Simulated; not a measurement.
# AgBr (Fm-3m): refractive index against wavelength

The refractive index of AgBr (Fm-3m) below the direct gap (2.61 eV on the mesh) is read from one computed spectrum, n = √(Re ε).

Cell: a, b, c = 4.059, 4.059, 4.059 Å (primitive vectors), 2 atoms.

Method: PBE, independent particles, k-mesh 8×8×8 with interpolation inside its cells, Gaussian parameter 0.1 eV.

Launch of the response step: `dft run input.yaml --threads 4 --pin off --max-ram 8192MiB --backend cpu --events-out ev --progress --plain --runs-dir out`. The run took 4 s, on 4 threads of Intel(R) Xeon(R) Platinum 8375C CPU @ 2.90GHz (Ice Lake), on a shared host.

| wavelength (nm) | photon energy E (eV) | n |
| --- | --- | --- |
| 3000 | 0.413 | 2.5382 |
| 2000 | 0.620 | 2.5471 |
| 1550 | 0.800 | ? |
| 1310 | 0.946 | 2.5691 |
| 1064 | 1.165 | 2.5902 |
| 850 | 1.459 | 2.6282 |
| 700 | 1.771 | 2.6850 |

In the single-oscillator model n² − 1 = E₀E_d/(E₀² − E²), so 1/(n² − 1) = E₀/E_d − E²/(E₀E_d) is linear in E².

Working, on the rows shown:

| x = E² (eV²) | y = 1/(n² − 1) |
| --- | --- |
| 0.170801 | 0.18374 |
| 0.384302 | 0.182225 |
| 0.895757 | 0.178563 |
| 1.35784 | 0.175158 |
| 2.12762 | 0.169278 |
| 3.13716 | 0.161051 |

Means: x̄ = 1.3456, ȳ = 0.175. Σ(x − x̄)(y − ȳ) = -0.04828, Σ(x − x̄)² = 6.328. Slope = -0.04828 / 6.328 = -0.00763; intercept = ȳ − slope · x̄ = 0.18527. Turned back into n, the line misses the rows shown by at most 0.002.

**Question.** What does the fit predict for the withheld row, and how well does it do?

**Answer.** At x = 0.63984 the line gives y = 0.18039, that is 2.5581. The run gave 2.5579, so the interpolation is off by 0.00015, 0.1 % of the range in the table.

Refitted with all rows, the slope is -0.007632 and the intercept 0.18528. These give E₀ = √(intercept/−slope) = 4.93 eV and E_d = E₀/intercept = 26.6 eV; E₀ is 1.9 times the direct gap. The electronic limit at long wavelengths, without lattice vibrations, is n = √(1 + 1/intercept) = 2.529. The cell comes from an older database entry, whose edges can be off by a per cent or so. Excitons are left out and so are local fields; PBE gaps are as a rule too small. Spin-orbit coupling is left out.
